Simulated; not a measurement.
# La_B in BP (F-43m), charge −1

How does the lattice of BP (F-43m) respond to La_B at charge −1, and which states lie at the filling edge? The model is a cell of 54 host atoms with 1 B taken out and 1 La put in.

Program: an electronic-structure code. Level of theory: plane-wave PAW DFT, r2SCAN; relaxation and single points of a defect supercell at fixed charge in a uniform background. Results are calculated unless marked as measured.

### 1. The structure

The cell holds 54 atoms: 26 B, 27 P and 1 La. Cell: a = 9.623 Å, b = 9.623 Å, c = 9.623 Å, α = 60.0°, β = 60.0°, γ = 60.0°. It derives from BP (space group F-43m). Nearest the centre at fractional (0.667, 0.333, 0.667): La47 at 0.00 Å, P22 at 1.96 Å, P40 at 1.96 Å, P24 at 1.96 Å, P28 at 1.96 Å, B41 at 3.21 Å, B35 at 3.21 Å, B29 at 3.21 Å. The cell carries charge −1.

Coordinates:

```xyz
54
Lattice="0.0000 6.8046 6.8046 6.8046 0.0000 6.8046 6.8046 6.8046 0.0000" Properties=species:S:1:pos:R:3 pbc="T T T"
B     0.0000    0.0000    0.0000
P     3.4023    3.4023    3.4023
B     2.2682    2.2682    0.0000
P     5.6705    5.6705    3.4023
B     4.5364    4.5364    0.0000
P     7.9386    7.9386    3.4023
B     2.2682    0.0000    2.2682
P     5.6705    3.4023    5.6705
B     4.5364    2.2682    2.2682
P     7.9386    5.6705    5.6705
B     6.8046    4.5364    2.2682
P    10.2068    7.9386    5.6705
B     4.5364    0.0000    4.5364
P     7.9386    3.4023    7.9386
B     6.8046    2.2682    4.5364
P    10.2068    5.6705    7.9386
B     9.0727    4.5364    4.5364
P    12.4750    7.9386    7.9386
B     0.0000    2.2682    2.2682
P     3.4023    5.6705    5.6705
B     2.2682    4.5364    2.2682
P     5.6705    7.9386    5.6705
B     4.5364    6.8046    2.2682
P     7.9386   10.2068    5.6705
B     2.2682    2.2682    4.5364
P     5.6705    5.6705    7.9386
B     4.5364    4.5364    4.5364
P     7.9386    7.9386    7.9386
B     6.8046    6.8046    4.5364
P    10.2068   10.2068    7.9386
B     4.5364    2.2682    6.8046
P     7.9386    5.6705   10.2068
B     6.8046    4.5364    6.8046
P    10.2068    7.9386   10.2068
B     9.0727    6.8046    6.8046
P    12.4750   10.2068   10.2068
B     0.0000    4.5364    4.5364
P     3.4023    7.9386    7.9386
B     2.2682    6.8046    4.5364
P     5.6705   10.2068    7.9386
B     4.5364    9.0727    4.5364
P     7.9386   12.4750    7.9386
B     2.2682    4.5364    6.8046
P     5.6705    7.9386   10.2068
B     4.5364    6.8046    6.8046
P     7.9386   10.2068   10.2068
La    6.8046    9.0727    6.8046
P    10.2068   12.4750   10.2068
B     4.5364    4.5364    9.0727
P     7.9386    7.9386   12.4750
B     6.8046    6.8046    9.0727
P    10.2068   10.2068   12.4750
B     9.0727    9.0727    9.0727
P    12.4750   12.4750   12.4750
```

Known beforehand: the electronic dielectric constant, 9.31, and the static one, 9.42, computed on the host (DFPT, PBEsol, on the r2SCAN cell), and a cell off the functional's own equilibrium shifts the ionic part.

The cell's shortest repeat is 9.6 Å.

The total moment is held at 1 μB.

### 2. Relaxation, r2SCAN

Random displacements of about 0.05 Å break the site symmetry at the start, so that the relaxation can reach a distorted minimum if there is one. Forces are taken on a 2×2×2 shifted mesh. The cell holds 1 electron more than the neutral one, with a uniform background that keeps it neutral on the whole. The electron count is odd, so at least one spin is unpaired; this run locks the moment at 1 μB.

File qm1_M1.relax/input.yaml:

```yaml
crystal:
  lattice:
    - [0.0, 2.26818541, 2.26818541]
    - [2.26818541, 0.0, 2.26818541]
    - [2.26818541, 2.26818541, 0.0]
  atoms:
    - { symbol: B, position: [0.0, 0.0, 0.0] }
    - { symbol: P, position: [0.75, 0.75, 0.75] }
  supercell: [3, 3, 3]
  defects: [{ substitution: { at: 46, symbol: La } }]
total_charge: -1
basis:
  ecutwfc: 500
  xc_grid: 2
hamiltonian:
  xc: r2scan
  pseudopotentials: { kind: paw, paw: { folder: soft_1 } }
kpoints:
  mp_grid: { grid: [2, 2, 2], shift: [0.5, 0.5, 0.5] }
magnetization:
  spin_polarized: true
  initial_magnetization: 1
  spin_locking: { lock_magnetization: hard }
scf:
  occupations: { method: fixed }
  max_iter: 60
output:
  forces: true
  charged_corrections: { epsilon: 9.31, static_epsilon: 9.42 }
relax:
  f_tol: 0.02
  max_steps: 80
  random_displacement: { amplitude: 0.05, seed: 5019 }
checkpoint:
  write: "../qm1_M1.relax.run"
  compress: false
  write_wavefunctions: true
  write_every: 100000
```

The run is started by

```console
$ dft run input.yaml --threads 4 --pin off --max-ram 7536MiB --backend cpu --events-out ev --progress --plain --runs-dir out
```

Numbers of over 12 decimals in the logs are rounded to 6 here.

The program printed:

```text
[... repeated set-up lines and file paths are left out, and long positions are rounded to six places ...]
Warning: This run holds its total moment fixed (magnetization.spin_locking.lock_magnetization: hard) and mixes its density by anderson or broyden (scf.mixing.algorithm, typed or taken by auto). [...]
Engine: dft, aarch64-unknown-linux-gnu
Pseudopotentials: kind: paw
Pseudopotential: B, paw, valence charge 3, recommended cutoff 500 eV (meta_gga), soft_1/B.paw
Pseudopotential: P, paw, valence charge 5, recommended cutoff 500 eV (meta_gga), soft_1/P.paw
Pseudopotential: La, paw, valence charge 11, recommended cutoff 500 eV (meta_gga), soft_1/La.paw
Functional definition: r2SCAN
  parameter k0 = 0.174
  parameter k1 = 0.065
  parameter a1 = 4.9479
  exchange = r2scan_x(k0 = k0, k1 = k1, a1 = a1)
  correlation = r2scan_c
Crystal: 54 atoms, lattice volume = 630.129 Å³
Basis set: ecut = 500 eV, 16049 PW (Γ), exchange–correlation on 144×144×144 points (8 copies of the dense FFT grid, shifted against one another)
Bands: 167, of which v1, the nominal top of the filled ones, is band 113 counted from 1 (112 counted from 0)
Symmetry: 1 space group operations
k-points: 4 of 8 (time reversal used)
Non-local potential: B, projectors of the file, l = 0: 2, l = 1: 2, l = 2: 1
Non-local potential: P, projectors of the file, l = 0: 2, l = 1: 2, l = 2: 1
Non-local potential: La, projectors of the file, l = 0: 3, l = 1: 2, l = 2: 2, l = 3: 3
PAW form: soft (Blöchl's): semilocal exchange-correlation on the pseudo side does not see the compensation charge
PAW frozen core: B, regenerated for the run's functional (the file was generated under x = pbe(κ = 0.804, μ = 0.219515), c = pbe(β = 0.066725))
PAW frozen core: P, regenerated for the run's functional (the file was generated under x = pbe(κ = 0.804, μ = 0.219515), c = pbe(β = 0.066725))
PAW frozen core: La, regenerated for the run's functional (the file was generated under x = pbe(κ = 0.804, μ = 0.219515), c = pbe(β = 0.066725))
PAW one-centre angular grid: B, 302 points (default); XC on 223 of its mesh's 2233 points in the sphere
PAW one-centre angular grid: P, 302 points (default); XC on 160 Gauss nodes
PAW one-centre angular grid: La, 974 points (default); XC on 160 Gauss nodes
Initial density: superposition of atomic densities (chi_scale 0.1, normalization cell, long waves kept (reshape's long-wave potential 0.09 eV rms))
Starting moments: Σ|m| = 1 μB on 54 of 54 sites
Initial wavefunctions: pseudopotential atomic-orbital guess
Functional: x = r2scan, c = r2scan; τ floored in thin density (d = 2e-4 eV/Å³)
SCF iter   1: F=—  HF=-30857.827146 eV  |F-HF|=—  |Δ(HF+E_count)|=         —  Δρ=1.29e-1 (↑1.29e-1 ↓1.24e-1)  dr2=1.10e3  dr2_τ=3.60e0  dr2_m=4.05e-2  M=1.000 μB ∫|m|=1.000 μB  β_m=1.20  ethr=3.10e-3  ⟨swp⟩=5.0  Hψ=5549  notcnv=0  defer=392
preconditioner: auto → Resta (q_TF=auto, 2.298 Å⁻¹)  ε∞=5.1  [insulator: Δε(μ)=0.003 eV  Ē_g=10.706 eV  n_scr=136 (ndim 8)  ℏωp=21.8 eV  f_vac=0.000  ε∞_Penn≈5.1]
spin=Collinear: Resta preconditioning applied to the charge; magnetization (m = ρ↑ − ρ↓) channel mixes plain (no charge-response kernel on spin).
SCF iter   2: F=—  HF=-30851.175844 eV  |F-HF|=—  |Δ(HF+E_count)|=    6.65e0  Δρ=5.63e-2 (↑5.63e-2 ↓5.22e-2)  dr2=1.53e2  dr2_τ=4.24e0  dr2_m=5.40e-2  M=1.000 μB ∫|m|=1.005 μB  β_m=1.20  ethr=3.10e-3  ⟨swp⟩=7.0  Hψ=3999  notcnv=0  defer=405  κ⁻¹=1.0e0(r=1)
SCF iter   3: F=—  HF=-30834.623097 eV  |F-HF|=—  |Δ(HF+E_count)|=    1.66e1  Δρ=4.04e-2 (↑4.04e-2 ↓4.00e-2)  dr2=4.99e1  dr2_τ=1.03e-1  dr2_m=1.28e-2  M=1.000 μB ∫|m|=1.016 μB  β_m=1.20  ethr=3.10e-3  ⟨swp⟩=5.1  Hψ=2545  notcnv=0  defer=397  κ⁻¹=3.4e-3(r=2)
SCF iter   4: F=—  HF=-30827.349183 eV  |F-HF|=—  |Δ(HF+E_count)|=    7.27e0  Δρ=3.08e-2 (↑3.08e-2 ↓3.03e-2)  dr2=2.47e1  dr2_τ=5.00e-2  dr2_m=2.66e-3  M=1.000 μB ∫|m|=1.054 μB  β_m=1.20  ethr=3.10e-3  ⟨swp⟩=2.6  Hψ=2340  notcnv=0  defer=413  κ⁻¹=5.4e-4(r=3)
SCF iter   5: F=—  HF=-30820.580642 eV  |F-HF|=—  |Δ(HF+E_count)|=    6.77e0  Δρ=8.39e-3 (↑8.39e-3 ↓7.59e-3)  dr2=3.90e0  dr2_τ=2.73e-2  dr2_m=1.04e-2  M=1.000 μB ∫|m|=1.186 μB  β_m=1.20  ethr=3.10e-3  ⟨swp⟩=6.6  Hψ=4133  notcnv=0  defer=417  κ⁻¹=4.0e-5(r=4)
SCF iter   6: F=—  HF=-30820.075210 eV  |F-HF|=—  |Δ(HF+E_count)|=   5.05e-1  Δρ=3.86e-3 (↑3.66e-3 ↓3.86e-3)  dr2=6.25e-1  dr2_τ=3.30e-3  dr2_m=1.22e-3  M=1.000 μB ∫|m|=1.103 μB  β_m=1.20  ethr=1.73e-3  ⟨swp⟩=3.1  Hψ=1538  notcnv=0  defer=412  κ⁻¹=3.6e-5(r=5)
SCF iter   7: F=—  HF=-30820.026284 eV  |F-HF|=—  |Δ(HF+E_count)|=   4.89e-2  Δρ=1.45e-3 (↑1.45e-3 ↓1.45e-3)  dr2=7.35e-2  dr2_τ=2.64e-4  dr2_m=1.64e-4  M=1.000 μB ∫|m|=1.083 μB  β_m=1.20  ethr=2.78e-4  ⟨swp⟩=4.2  Hψ=2060  notcnv=0  defer=417  κ⁻¹=9.0e-6(r=6)
SCF iter   8: F=—  HF=-30820.031085 eV  |F-HF|=—  |Δ(HF+E_count)|=   4.80e-3  Δρ=7.77e-4 (↑7.77e-4 ↓7.77e-4)  dr2=1.52e-2  dr2_τ=1.46e-4  dr2_m=1.03e-4  M=1.000 μB ∫|m|=1.087 μB  β_m=1.20  ethr=3.27e-5  ⟨swp⟩=3.4  Hψ=2165  notcnv=0  defer=420  κ⁻¹=3.6e-6(r=7)
SCF iter   9: F=—  HF=-30820.034593 eV  |F-HF|=—  |Δ(HF+E_count)|=   3.51e-3  Δρ=4.55e-4 (↑4.55e-4 ↓4.27e-4)  dr2=5.71e-3  dr2_τ=3.28e-5  dr2_m=2.62e-5  M=1.000 μB ∫|m|=1.085 μB  β_m=1.20  ethr=6.77e-6  ⟨swp⟩=2.6  Hψ=1882  notcnv=0  defer=420  κ⁻¹=3.7e-7(r=8)
SCF iter  10: F=—  HF=-30820.033944 eV  |F-HF|=—  |Δ(HF+E_count)|=   6.49e-4  Δρ=1.97e-4 (↑1.69e-4 ↓1.97e-4)  dr2=8.02e-4  dr2_τ=7.11e-6  dr2_m=7.37e-6  M=1.000 μB ∫|m|=1.084 μB  β_m=1.20  ethr=2.54e-6  ⟨swp⟩=2.2  Hψ=2211  notcnv=0  defer=420  κ⁻¹=3.4e-6(r=8)
SCF iter  11: F=—  HF=-30820.033973 eV  |F-HF|=—  |Δ(HF+E_count)|=   2.88e-5  Δρ=7.27e-5 (↑6.98e-5 ↓7.27e-5)  dr2=7.83e-5  dr2_τ=1.13e-6  dr2_m=3.47e-6  M=1.000 μB ∫|m|=1.084 μB  β_m=1.20  ethr=3.57e-7  ⟨swp⟩=2.9  Hψ=1957  notcnv=0  defer=420  κ⁻¹=8.8e-7(r=8)
SCF iter  12: F=—  HF=-30820.034022 eV  |F-HF|=—  |Δ(HF+E_count)|=   4.93e-5  Δρ=4.37e-5 (↑4.37e-5 ↓3.96e-5)  dr2=3.14e-5  dr2_τ=3.31e-7  dr2_m=6.67e-7  M=1.000 μB ∫|m|=1.084 μB  β_m=1.20  ethr=3.48e-8  ⟨swp⟩=3.0  Hψ=1992  notcnv=0  defer=420  κ⁻¹=1.7e-7(r=8)
SCF iter  13: F=—  HF=-30820.034035 eV  |F-HF|=—  |Δ(HF+E_count)|=   1.24e-5  Δρ=2.10e-5 (↑2.09e-5 ↓2.10e-5)  dr2=8.02e-6  dr2_τ=6.38e-8  dr2_m=4.49e-8  M=1.000 μB ∫|m|=1.084 μB  β_m=1.20  ethr=4.44e-9  ⟨swp⟩=3.1  Hψ=5054  notcnv=0  κ⁻¹=1.1e-6(r=8)
SCF iter  14: F=—  HF=-30820.034037 eV  |F-HF|=—  |Δ(HF+E_count)|=   2.13e-6  Δρ=8.06e-6 (↑7.34e-6 ↓8.06e-6)  dr2=9.32e-7  dr2_τ=1.22e-8  dr2_m=1.28e-7  M=1.000 μB ∫|m|=1.084 μB  β_m=1.20  ethr=3.56e-9  ⟨swp⟩=5.0  Hψ=4105  notcnv=0  κ⁻¹=8.8e-7(r=8)
[...]
SCF iter   3: F=—  HF=-30840.444240 eV  |F-HF|=—  |Δ(HF+E_count)|=   8.81e-5  Δρ=8.93e-5 (↑8.93e-5 ↓8.86e-5)  dr2=1.53e-4  dr2_τ=4.20e-7  dr2_m=4.40e-8  M=1.000 μB ∫|m|=1.032 μB  β_m=1.20  ethr=3.73e-7  ⟨swp⟩=2.0  Hψ=1848  notcnv=0  defer=419  κ⁻¹=1.5e-1(r=2)
SCF iter   4: F=—  HF=-30840.444232 eV  |F-HF|=—  |Δ(HF+E_count)|=   8.01e-6  Δρ=3.55e-5 (↑3.55e-5 ↓3.44e-5)  dr2=2.33e-5  dr2_τ=7.83e-8  dr2_m=1.27e-8  M=1.000 μB ∫|m|=1.032 μB  β_m=1.20  ethr=6.80e-8  ⟨swp⟩=2.0  Hψ=1858  notcnv=0  defer=415  κ⁻¹=5.3e-3(r=3)
SCF iter   5: F=—  HF=-30840.444011 eV  |F-HF|=—  |Δ(HF+E_count)|=   2.21e-4  Δρ=7.72e-6 (↑7.53e-6 ↓7.72e-6)  dr2=1.22e-6  dr2_τ=9.32e-9  dr2_m=1.82e-8  M=1.000 μB ∫|m|=1.032 μB  β_m=1.20  ethr=1.04e-8  ⟨swp⟩=2.0  Hψ=1866  notcnv=0  defer=411  κ⁻¹=4.4e-4(r=4)
SCF iter   6: F=—  HF=-30840.444011 eV  |F-HF|=—  |Δ(HF+E_count)|=   2.71e-7  Δρ=4.73e-6 (↑4.54e-6 ↓4.73e-6)  dr2=4.48e-7  dr2_τ=2.89e-9  dr2_m=1.93e-9  M=1.000 μB ∫|m|=1.032 μB  β_m=1.20  ethr=5.42e-10  ⟨swp⟩=2.1  Hψ=1867  notcnv=0  defer=411  κ⁻¹=1.8e-4(r=5)
SCF iter   7: F=—  HF=-30840.444011 eV  |F-HF|=—  |Δ(HF+E_count)|=   1.19e-7  Δρ=1.78e-6 (↑1.78e-6 ↓1.64e-6)  dr2=4.18e-8  dr2_τ=6.02e-10  dr2_m=1.75e-9  M=1.000 μB ∫|m|=1.032 μB  β_m=1.20  ethr=4.44e-11  ⟨swp⟩=3.0  Hψ=4263  notcnv=0  κ⁻¹=3.6e-5(r=6)
SCF iter   8: F=-30840.444011 eV  HF=-30840.444011 eV  |F-HF|=4.95e-9  |Δ(HF+E_count)|=   2.99e-8  Δρ=9.12e-7 (↑8.93e-7 ↓9.12e-7)  dr2=1.21e-8  dr2_τ=1.31e-10  dr2_m=1.28e-10  M=1.000 μB ∫|m|=1.032 μB  ethr=1.86e-11  ⟨swp⟩=4.0  Hψ=3217  notcnv=0
SCF 14 converged in 8 iterations: F = -30840.444011 eV  dr2 = 1.21e-8
relax step  14: F+E_penalty+E_count = -30840.44401104 eV  Δ(F+E_penalty+E_count) = -4.726e-5 eV  max|allowed force component| = 1.755e-2 eV/Å  Δτ_max = 0.0153 Å  (8 SCF iters, accepted)
NSCF: frozen V_eff on 4 k-points
the band table was solved once a step of the walk had ended and its energy, with any forces and stress, was formed, with the checks that follow a solve (8034 applications of the Hamiltonian). They found nothing against the state; [...]
iter 1 solved again at ethr=5.41e-12 eV; its pass at ethr=3.10e-3 eV (dr2=1.22e-8 eV) is discarded
SCF iter   1: F=—  HF=-30840.444011 eV  |F-HF|=—  |Δ(HF+E_count)|=         —  Δρ=9.12e-7 (↑8.93e-7 ↓9.12e-7)  dr2=1.22e-8  dr2_τ=1.31e-10  dr2_m=1.29e-10  M=1.000 μB ∫|m|=1.032 μB  β_m=1.20  ethr=5.41e-12  ⟨swp⟩=1.0  Hψ=3736  notcnv=0
SCF iter   2: F=-30840.444011 eV  HF=-30840.444011 eV  |F-HF|=3.54e-9  |Δ(HF+E_count)|=   3.18e-9  Δρ=6.73e-7 (↑6.73e-7 ↓6.63e-7)  dr2=6.50e-9  dr2_τ=7.25e-11  dr2_m=9.12e-12  M=1.000 μB ∫|m|=1.032 μB  ethr=5.41e-12  ⟨swp⟩=3.0  Hψ=2320  notcnv=0
SCF 15 converged in 2 iterations: F = -30840.444011 eV  dr2 = 6.50e-9
NSCF: frozen V_eff on 4 k-points
the band table was solved once a step of the walk had ended and its energy, with any forces and stress, was formed, with the checks that follow a solve (4977 applications of the Hamiltonian). They found nothing against the state; [...]
SCF converged after 2 iterations
Stability not checked: this state was not tested for a lower state beside it, because the mixer in use, unlike msr1, does not test its closes by its own steps (another_mixer; see scf.mixing.algorithm and scf.lower_state_search)
Magnetization: 1.0000 μB (113.0000 up, 112.0000 down)
Absolute magnetization: 1.0348 μB (∫|ρ↑−ρ↓|, with the PAW one-centre terms)
Spin contamination: 0.0011 ħ² per cell (⟨S²⟩ above its minimum at these occupations)
Per-site moments (μB) at R_I (Å): [(0.00334206, 0.809123), (0.00310244, 0.790368), (0.00373787, 0.809035), [... 51 left out ...]
Free energy (F): -30840.444011 eV
Harris-Foulkes:  -30840.444011 eV  (|F-HF|=3.54e-9)
Internal energy: -30840.444011 eV  (E = F + TS)
E sigma→0 (E₀):  -30840.444011 eV
Fermi energy:    11.436651 (↑ 11.597836, ↓ 10.531756) eV
--- Per-component energies (eV) ---
  E_band       = 582.434012
  E_kinetic    = 3459.579969
  E_local      = -1860.005779  (includes V_loc(G=0)·N_el)
  E_nonlocal   = 1134.734374
  E_hartree    = 575.998200
  E_xc         = -2870.136923
  E_vxc        = -3097.461588  (∫ρ·V_xc dr)
  E_paw        = -22793.601561  (= ΣΔE_a)
  E_vpaw       = -348.229180  (= ΣTr[D̂ρ^β])
  E_aug_tail   = 0.000007  (compensation charges beyond the density's cutoff)
  E_vtau       = 141.819824  (kinetic-family band-sum trace: ∫τ·v_τ [+ j·A + Jᵃ·Aᵃ] dr)
  E_ewald      = -8484.148282
  E_core_change = -2.864015  (= ΣΔE_core)
  E_smearing   = -0.000000  (= −TS)
  E_closure    = -0.000000  (closes the sum)
  E_deformation_potential = -17.128452  (in the stress; not in F)
  Σ components = -30840.444011   (vs F -30840.444011, Δ=0.00e0)
--- Forces (eV/Å), atoms counted from 1 ---
  atom   1  B      0.00369982     0.00587542     0.00537294
  atom   2  P     -0.00811234    -0.00397908     0.00018570
  [... 19 atoms left out ...]
  atom  22  P      0.00403659     0.00632733     0.00418944
  [... 1 atom left out ...]
  atom  24  P      0.00125991     0.00181666     0.00264349
  atom  25  B      0.00438167    -0.00151784    -0.00374525
  [... 2 atoms left out ...]
  atom  28  P      0.00020122    -0.00123014     0.00138962
  atom  29  B      0.00042137     0.00009982    -0.00343408
  [... 5 atoms left out ...]
  atom  35  B     -0.00210738     0.00823201    -0.00378595
  [... 4 atoms left out ...]
  atom  40  P     -0.00460839     0.00649160    -0.00040508
  atom  41  B      0.00108709    -0.00264020    -0.00803309
  [... 3 atoms left out ...]
  atom  45  B     -0.00733373     0.01164000    -0.00262964
  [... 1 atom left out ...]
  atom  47  La     0.00102506    -0.01745207    -0.00374969
  [... 7 atoms left out ...]
  max |Σ_I F_I| component: 5.79e-3 eV/Å
--- Charged-cell corrections in eV (Makov–Payne, q = -1.000 e, ε = 9.420) ---
  F (periodic)     = -30840.444011  (uncorrected; the corrections below are reported, never added to it)
  E_corr1          = +0.257494  (monopole, q²α_M/2εL)
  F Makov-Payne    = -30840.186517  (F + E_corr1; no measured alignment; for a localised charge, not one spread in a band: unchecked)
  no potential alignment in this run, which stands beside a crystal: run the host's input off dft write-host-input, and read the two finished runs by dft place-levels (neither reads a slab, a wire or a sheet, whose cell leaves a vacuum)
--- Band table (eV; the first three rows and the last of 8) ---
  k-point 0 ↑: bands = ["-22.3934", "-7.3214", "-6.8468", "-6.5590", [... 159 left out ...] "15.5041", "15.5375", "15.6075", "15.7134"]
  k-point 1 ↑: bands = ["-22.3934", "-7.3149", "-6.8431", "-6.6271", [... 159 left out ...] "15.6896", "15.7252", "15.8455", "15.9431"]
  [... further k-points left out ...]
--- Relaxed structure (14 steps of the walk, 13 accepted, 0 SCFs on fresh bases) ---
  F+E_penalty+E_count = -30840.44401104 eV   max|allowed force component| = 1.755e-2 eV/Å
  atoms:
    - { symbol: B, position: [-0.002639, 0.002411, 0.002162] }
    - { symbol: P, position: [0.250627, 0.252845, 0.247185] }
    [... 19 atoms left out ...]
    - { symbol: P, position: [0.534340, 0.213538, 0.547645] }
    [... 1 atom left out ...]
    - { symbol: P, position: [0.572368, 0.250900, 0.938347] }
    - { symbol: B, position: [0.329249, 0.336503, 0.003347] }
    [... 2 atoms left out ...]
    - { symbol: P, position: [0.572543, 0.603967, 0.584984] }
    - { symbol: B, position: [0.323655, 0.339865, 0.673993] }
    [... 5 atoms left out ...]
    - { symbol: B, position: [0.329301, 0.669195, 0.670587] }
    [... 4 atoms left out ...]
    - { symbol: P, position: [1.031718, 0.215818, 0.549889] }
    - { symbol: B, position: [0.665321, -0.009424, 0.669938] }
    [... 3 atoms left out ...]
    - { symbol: B, position: [0.665233, 0.335926, 0.324733] }
    [... 1 atom left out ...]
    - { symbol: La, position: [0.718546, 0.276884, 0.611727] }
    [... 7 atoms left out ...]
```

Run time: 26 min. Hardware: 4 threads of Arm Neoverse N1, shared host; peak memory 3.7 GiB; 1.7 h of CPU time.

Relaxation path:

| step | energy less that of the first step (eV) | largest force component (eV/Å) |
| --- | --- | --- |
| 1 | 0.0000 | 13.9132 |
| 2 | -10.7510 | 7.1186 |
| 3 | -17.1258 | 3.2500 |
| 4 | -19.2773 | 1.0882 |
| 5 | -19.6574 | 0.4926 |
| 6 | -19.9264 | 0.5224 |
| 7 | -20.1079 | 0.4740 |
| 8 | -20.2826 | 0.3520 |
| 9 | -20.3419 | 0.4956 |
| 10 | -20.4042 | 0.1761 |
| 11 | -20.3979 | 0.4367 |
| 12 | -20.4094 | 0.0464 |
| 13 | -20.4099 | 0.0238 |
| 14 | -20.4100 | 0.0175 |

Relaxation step 11 was tried and not accepted.

The atoms that moved most (Å, from the sites as typed, ahead of the random displacement, the mean shift of all atoms taken out):

| atom | dx | dy | dz | length |
| --- | --- | --- | --- | --- |
| P22 | -0.488 | -0.575 | -0.574 | 0.948 |
| P40 | -0.457 | 0.557 | 0.557 | 0.911 |
| La47 | -0.755 | -0.019 | -0.024 | 0.756 |
| P24 | 0.157 | 0.074 | -0.061 | 0.184 |
| P28 | 0.155 | -0.061 | 0.074 | 0.182 |
| B11 | 0.108 | 0.026 | 0.026 | 0.114 |
| B29 | 0.097 | -0.014 | -0.014 | 0.099 |
| B45 | -0.038 | -0.067 | 0.015 | 0.078 |

The largest force component ends at 0.0175 eV/Å, within the tolerance of 0.02 eV/Å. The energy fell by 20.41 eV, counted from the randomly displaced start.

Neighbours of La47 at the end:

| atom | distance (Å) |
| --- | --- |
| P22 | 2.538 |
| P40 | 2.563 |
| P24 | 2.658 |
| P28 | 2.660 |
| B41 | 2.784 |
| B45 | 2.787 |
| B5 | 2.811 |
| B9 | 2.814 |

Among the atoms that came to bonding distance: P40–P4 2.47 Å (from 3.21); P22–P4 2.46 Å (from 3.21).

(Continued in part 2 of 2.)

[Logs are printed without paths, hosts, clocks, repeated set-up lines and the standing remarks that a program may print on its own settings, such as how far it seeks lower states.]

[Hosts, paths, dates, database ids (printed as entryN), source tags and the programs' standing remarks are cut or masked in the printed files.]

[A defect's name tells the site on which it was built; relaxed atoms can leave that site.]

[For some hosts the program warned that the k-mesh of the response run may be too coarse for force constants and the static dielectric constant; such warnings are not shown here.]
